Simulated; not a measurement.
# LiF (Fm-3m): In_Li, q = 0, part 2 of 2

How does the lattice of LiF (Fm-3m) respond to In_Li at charge 0, and which states lie at the filling edge? The model is a cell of 54 host atoms with 1 Li taken out and 1 In put in.

Plane-wave PAW DFT, PBEsol; relaxation and single points of a defect supercell.

So far: Starting point; Geometry, PBEsol.

## Step 3: Single point on the relaxed structure

Level of this step: plane-wave PAW DFT, PBEsol; single point of a neutral defect supercell on the structure relaxed with PBEsol; PAW set soft_1.

Defect states can disperse in a cell of this size, so the energy is taken again at a 2×2×2 shifted mesh, on the relaxed structure. This run also reports how far each state near the gap is spread.

The sampling is now a 2×2×2 shifted mesh.

q0.point/input.yaml reads:

```yaml
crystal:
  checkpoint: "../q0.relax.run"
  host: checkpoint
basis:
  ecutwfc: 420
  xc_grid: 2
hamiltonian:
  xc: pbesol
  pseudopotentials: { kind: paw, paw: { folder: soft_1 }, xc_functional: pbe }
kpoints:
  mp_grid: { grid: [2, 2, 2], shift: [0.5, 0.5, 0.5] }
scf:
  occupations: { method: fermi_dirac, width: 0.01 }
  max_iter: 100
output:
  forces: true
  eigenvalues: true
  charged_corrections:
    epsilon: 2.09
    static_epsilon: 9.46
    defect_position: [0.666667, 0.666667, 0.333333]
  eigenstates: { localisation: true }
  populations: true
  band_densities: [{ bands: [v1, v1] }, { bands: [c1, c1] }]
  write_density: true
  write_potential: true
  volumetric_format: npy
  elf: true
checkpoint:
  read: "../q0.relax.run"
  write: "../q0.point.run"
  compress: false
  write_wavefunctions: false
  write_every: 100000
```

The run is started by

```
$ dft run input.yaml --threads 4 --pin off --max-ram 7536MiB --backend cpu --events-out ev --progress --plain --runs-dir out
```

Numbers of over 12 decimals in the logs are rounded to 6 here.

The log of the run:

```text
[...]
crystal.checkpoint: the structure is that of <dir>, a `relax` run, at its step 6: its result, under pbesol at a charge of 0 e; 54 atoms read, 0 with a starting moment; crystal.structure_sha256 for this input is
[...]
Crystal: 54 atoms, lattice volume = 434.138 Å³
Basis set: ecut = 420 eV, 8441 PW (Γ), exchange–correlation on 120×120×120 points (8 copies of the dense FFT grid, shifted against one another)
Bands: 194, of which v1, the nominal top of the filled ones, is band 140 counted from 1 (139 counted from 0)
Symmetry: 1 space group operations
[...]
k-points: 4 of 8 (time reversal used)
[...]
Stability of the state it starts from, as read at its close in the unpolarized treatment: not read negative (Ritz values of 1 − χ₀K, real part plus size of imaginary part, from 1.1 to 1.4, by its mixing steps under no symmetry)
[...]
iter 1 solved again at ethr=7.73e-7 eV; its pass at ethr=3.10e-3 eV (dr2=2.16e-3 eV) is discarded
[...]
SCF iter   6: F=-32493.175011 eV  HF=-32493.175011 eV  |F-HF|=5.50e-9  |Δ(HF+E_count)|=   4.07e-8  Δρ=2.17e-6  dr2=1.52e-8  ethr=3.57e-11  ⟨swp⟩=5.0  Hψ=3735  notcnv=0
SCF 1 converged in 6 iterations: F = -32493.175011 eV  dr2 = 1.52e-8
[...]
SCF converged after 6 iterations
Free energy (F): -32493.175011 eV
[...]
Internal energy: -32493.175011 eV  (E = F + TS)
E sigma→0 (E₀):  -32493.175011 eV
Fermi energy:    8.313306 eV
[...]
--- Forces (eV/Å), atoms counted from 1 ---
  atom   1  Li    -0.00225059    -0.00260461    -0.00349818
  atom   2  F     -0.00293740     0.00004045     0.00110975
  [... 25 atoms left out ...]
  atom  28  F     -0.00451577    -0.00080533    -0.02431774
  [... 3 atoms left out ...]
  atom  32  F      0.00051584    -0.01874896     0.00497091
  [... 1 atom left out ...]
  atom  34  F      0.02517061    -0.01078077    -0.00706515
  [... 2 atoms left out ...]
  atom  37  Li     0.00177830     0.00491241    -0.00801144
  [... 1 atom left out ...]
  atom  39  Li    -0.01034375    -0.00038597    -0.00661794
  [... 4 atoms left out ...]
  atom  44  F     -0.01651343     0.00835599     0.00083459
  [... 1 atom left out ...]
  atom  46  F     -0.00578730     0.02278089    -0.01604836
  [... 3 atoms left out ...]
  atom  50  F     -0.00107017     0.00193785     0.01708738
  atom  51  In    -0.00541255    -0.00441760     0.00593375
  [... 1 atom left out ...]
  atom  53  Li    -0.00810989    -0.00425656     0.00147796
  [... 1 atom left out ...]
  max |Σ_I F_I| component: 4.66e-6 eV/Å
--- Band table (eV) ---
[...]
[... further k-points left out ...]
--- Löwdin populations: 54 sites ---
  site symbol       q [e]
     0     Li      2.2196
     1      F      7.7200
  [... 25 atoms left out ...]
    27      F      7.6527
  [... 3 atoms left out ...]
    31      F      7.6530
  [... 1 atom left out ...]
    33      F      7.6525
  [... 2 atoms left out ...]
    36     Li      2.2224
  [... 1 atom left out ...]
    38     Li      2.2224
  [... 4 atoms left out ...]
    43      F      7.6532
  [... 1 atom left out ...]
    45      F      7.6527
  [... 3 atoms left out ...]
    49      F      7.6529
    50     In     12.6735
  [... 1 atom left out ...]
    52     Li      2.2224
  [... 1 atom left out ...]
  spilling = 0.005664 (of n_electrons = 280.000000)
--- Band densities, each state counted as filled ---
  window                                       electrons  max residual (eV)  cut levels
  bands: [v1, v1]                               2.000000             2.7e-9           0
  bands: [c1, c1]                               2.000000             1.3e-4           0
```

It took 31 s on 4 threads of Arm Neoverse V1, shared host; peak memory 1.8 GiB; 1.9 min of CPU time.

Under PBEsol at a 2×2×2 shifted mesh the largest force component on this structure is 0.03 eV/Å.

From eigenstates.tsv, first k-point; energies on the run's zero. The participation number counts the atoms that a state is spread over, of 54; bands count from 0.

```
spin  band  energy (eV)  occupation  participation  largest share on  share
both   134        1.595        2.00           19.4               F32   0.08
both   135        1.609        2.00           18.4               F46   0.09
both   136        1.610        2.00           17.7               F18   0.10
both   137        1.671        2.00           25.4               F32   0.06
both   138        1.671        2.00           25.3               F28   0.06
both   139        6.201        2.00            5.3              In51   0.39
both   140       10.350        0.00           11.6              In51   0.24
both   141       10.479        0.00            9.9              In51   0.26
both   142       10.486        0.00           10.0              In51   0.26
both   143       11.406        0.00           46.0                F6   0.05
both   144       12.228        0.00           39.1               F26   0.04
```

Under PBEsol at the first k-point of a 2×2×2 shifted mesh, the highest filled state is spread over 5 of 54 atoms, and the lowest empty one, 4.15 eV above it, is spread over 12 of 54 atoms.

Valence electrons by atom (Löwdin), nearest atoms first, with the excess over far atoms of the same element, which can also hold differences between inequivalent host sites (the log counts sites from 0):

```csv
atom,distance from the centre (Å),electrons,excess
In51,0.01,12.674,-
F34,2.31,7.652,-0.067
F50,2.31,7.653,-0.067
F46,2.32,7.653,-0.067
F32,2.32,7.653,-0.067
F28,2.32,7.653,-0.067
F44,2.32,7.653,-0.067
Li39,2.91,2.222,0.003
```

Smooth density of the highest filled band in the ac plane at fractional y = 0.667, through the centre, with atoms of Li and In within 0.45 Å of it.

Ten even steps from '_' (-0.11 Å⁻³) to '@' (0.12 Å⁻³), each cell a mean:
```
================================================
================================================
================================================
================================================
================================================
================================================
================================================
================================================
================================================
====================++++++++++++================
====================++++++++++++++++============
====================++++**####****++++==========
====================++**##%%@@@@%%**++++========
====================++**%%@@@@@@@@%%**++++======
====================++**%%@@##--++@@%%**++++====
====================++++##@@##..__++@@%%**++====
======================++**%%@@++..--%%@@**++++==
======================++++**%%@@####@@@@##++++==
========================++++**%%@@@@@@%%##++++==
==========================++++**##%%%%##**++++==
============================++++++******++++++==
================================++++++++++++++==
================================================
================================================
```
Columns run along a (8.5 Å), rows up along c (8.5 Å). Atoms in or near the plane, at fractional coordinates: Li at (0.01, 0.99), Li at (0.01, 0.33), Li at (0.00, 0.67), Li at (0.33, 0.00), Li at (0.32, 0.33), Li at (0.32, 0.68), Li at (0.67, 0.99), In at (0.67, 0.33), Li at (0.67, 0.68).

Smooth density of the lowest empty band in the ac plane at fractional y = 0.667, through the centre, with atoms of Li and In within 0.45 Å of it.

Values in Å⁻³, 13 rows by 16 columns, each cell a mean:
```
0.005 0.002 0.000 0.000 0.001 0.001 0.000 0.000 0.000 0.000 0.003 0.003 0.002 0.003 0.003 0.002
0.000 0.000 0.000 0.000 0.000 0.001 0.001 0.000 0.000 0.000 0.000 0.000 0.000 0.001 0.001 0.001
0.001 0.000 0.000 0.000 0.000 0.001 0.001 0.001 0.001 0.000 0.000 0.000 0.000 0.000 0.000 0.001
0.001 0.001 0.000 0.000 0.003 0.004 0.002 0.003 0.003 0.002 0.003 0.002 0.000 0.000 0.000 0.000
0.001 0.000 0.001 0.001 0.002 0.004 0.008 0.012 0.012 0.011 0.007 0.003 0.001 0.001 0.000 0.000
0.000 0.000 0.001 0.001 0.003 0.007 0.017 0.028 0.032 0.030 0.024 0.014 0.005 0.002 0.001 0.000
0.000 0.000 0.000 0.001 0.002 0.008 0.020 0.040 0.054 0.051 0.044 0.033 0.017 0.007 0.002 0.001
0.001 0.000 0.000 0.000 0.001 0.006 0.019 0.039 0.052 0.029 0.036 0.031 0.035 0.020 0.009 0.002
0.005 0.001 0.000 0.000 0.003 0.005 0.011 0.028 0.044 0.029 0.073 0.057 0.033 0.040 0.022 0.007
0.004 0.001 0.000 0.000 0.000 0.001 0.003 0.013 0.026 0.036 0.030 0.036 0.033 0.051 0.031 0.014
0.006 0.002 0.001 0.000 0.000 0.000 0.001 0.004 0.010 0.022 0.038 0.047 0.053 0.052 0.033 0.016
0.005 0.002 0.001 0.000 0.000 0.000 0.001 0.001 0.003 0.008 0.018 0.028 0.032 0.032 0.026 0.014
0.003 0.001 0.001 0.001 0.000 0.001 0.000 0.000 0.001 0.001 0.005 0.008 0.012 0.013 0.012 0.006
```
Columns run along a (8.5 Å), rows up along c (8.5 Å). Atoms in or near the plane, at fractional coordinates: Li at (0.01, 0.99), Li at (0.01, 0.33), Li at (0.00, 0.67), Li at (0.33, 0.00), Li at (0.32, 0.33), Li at (0.32, 0.68), Li at (0.67, 0.99), In at (0.67, 0.33), Li at (0.67, 0.68).

Valence density in the ac plane at fractional y = 0.667, through the centre, with atoms of Li and In within 0.45 Å of it. It is the smooth field of the valence electrons, not physical close to the nuclei.

Values in units of 1e0 e/Å³, 13 rows by 16 columns, each cell a mean:
```
3.7 0.9 0.1 0.1 0.3 2.5 1.2 0.1 0.1 0.1 2.3 2.7 0.1 0.1 0.1 0.6
0.1 0.1 0.1 0.1 0.1 0.1 0.1 0.1 0.1 0.1 0.1 0.1 0.1 0.1 0.1 0.1
0.1 0.1 0.1 0.1 0.1 0.1 0.1 0.1 0.1 0.1 0.1 0.1 0.1 0.1 0.1 0.1
1.5 0.1 0.1 0.1 1.8 2.8 0.2 0.1 0.1 0.4 3.3 1.1 0.1 0.1 0.1 2.0
4.7 0.5 0.1 0.1 0.9 4.3 0.9 0.1 0.1 0.1 2.9 3.0 0.1 0.1 0.1 1.9
0.3 0.1 0.1 0.1 0.1 0.1 0.1 0.1 0.1 0.1 0.1 0.1 0.1 0.1 0.1 0.1
0.1 0.1 0.1 0.1 0.1 0.1 0.1 0.1 0.2 0.3 0.3 0.1 0.1 0.1 0.1 0.1
0.6 0.1 0.1 0.1 0.6 0.6 0.1 0.1 0.4 2.2 3.6 1.4 0.2 0.1 0.1 0.7
5.6 0.8 0.1 0.1 2.0 5.7 0.8 0.1 0.3 2.4 7.9 6.3 1.2 0.2 0.1 2.0
1.0 0.4 0.1 0.1 0.2 1.0 0.4 0.1 0.1 0.4 2.4 3.8 1.5 0.2 0.1 0.1
0.1 0.1 0.1 0.1 0.1 0.1 0.1 0.1 0.1 0.1 0.2 0.3 0.3 0.2 0.1 0.1
0.1 0.1 0.1 0.1 0.2 0.1 0.1 0.1 0.1 0.1 0.1 0.1 0.1 0.1 0.1 0.1
3.4 0.3 0.1 0.1 1.5 4.7 0.7 0.1 0.1 0.4 3.9 1.4 0.1 0.1 0.1 2.1
```
Columns run along a (8.5 Å), rows up along c (8.5 Å). Atoms in or near the plane, at fractional coordinates: Li at (0.01, 0.99), Li at (0.01, 0.33), Li at (0.00, 0.67), Li at (0.33, 0.00), Li at (0.32, 0.33), Li at (0.32, 0.68), Li at (0.67, 0.99), In at (0.67, 0.33), Li at (0.67, 0.68).

From the caveats of place-levels on the PBEsol run of this state at a 2×2×2 shifted mesh, each cut to its opening words:

- charge 0: its alignment with the host at atomic sites is doubtful: the cell is too small to show whether the defect's potential has decayed: take a larger one

## Step 4: What came out

| Quantity | Value |
| --- | --- |
| charge | 0 |
| total moment | none, the run has no spin polarisation |
| energy gained in the first finished relaxation of this state as set up | 5.09 eV, from the randomly displaced start |
| largest displacement from the ideal sites | 0.32 Å |
| neighbours of In51 | F 2.32, F 2.32, F 2.32, F 2.32, F 2.32, F 2.32 Å |
| move of In51 off its site | 0.01 Å |
| highest filled state at the first k-point | spread over 5 of 54 atoms |
| lowest empty state at the first k-point | 4.15 eV above it, spread over 12 of 54 atoms |

**Reading.** At charge 0 the cell relaxes by 5.09 eV from its start (a figure that depends in part on that start) in its first finished relaxation; after the last one (PBEsol) atoms stand up to 0.32 Å from the ideal sites; at the first k-point the highest filled state is spread over 5 of 54 atoms and the lowest empty one lies 4.15 eV above it. place-levels (PBEsol) holds charge 0 at 0 μB, and puts (+1/0) at 4.64 eV and (0/−1) at 8.47 eV above the valence top, with a gap of 9.06 eV. The energy fell by 5.090 eV from the randomly displaced start; against the sites as typed, F44 ends farthest off, by 0.32 Å, once the mean shift is taken out. Limits: the images are only 8.5 Å apart; PBEsol makes the gap too small and tends to spread out bound carriers; spin–orbit coupling, which can matter with heavy atoms, is left out.

[Logs are printed without paths, hosts, clocks, repeated set-up lines and the standing remarks that a program may print on its own settings, such as how far it seeks lower states.]

[Hosts, paths, dates, database ids (printed as entryN), source tags and the programs' standing remarks are cut or masked in the printed files.]

[A defect's name tells the site on which it was built; relaxed atoms can leave that site.]

[For some hosts the program warned that the k-mesh of the response run may be too coarse for force constants and the static dielectric constant; such warnings are not shown here.]
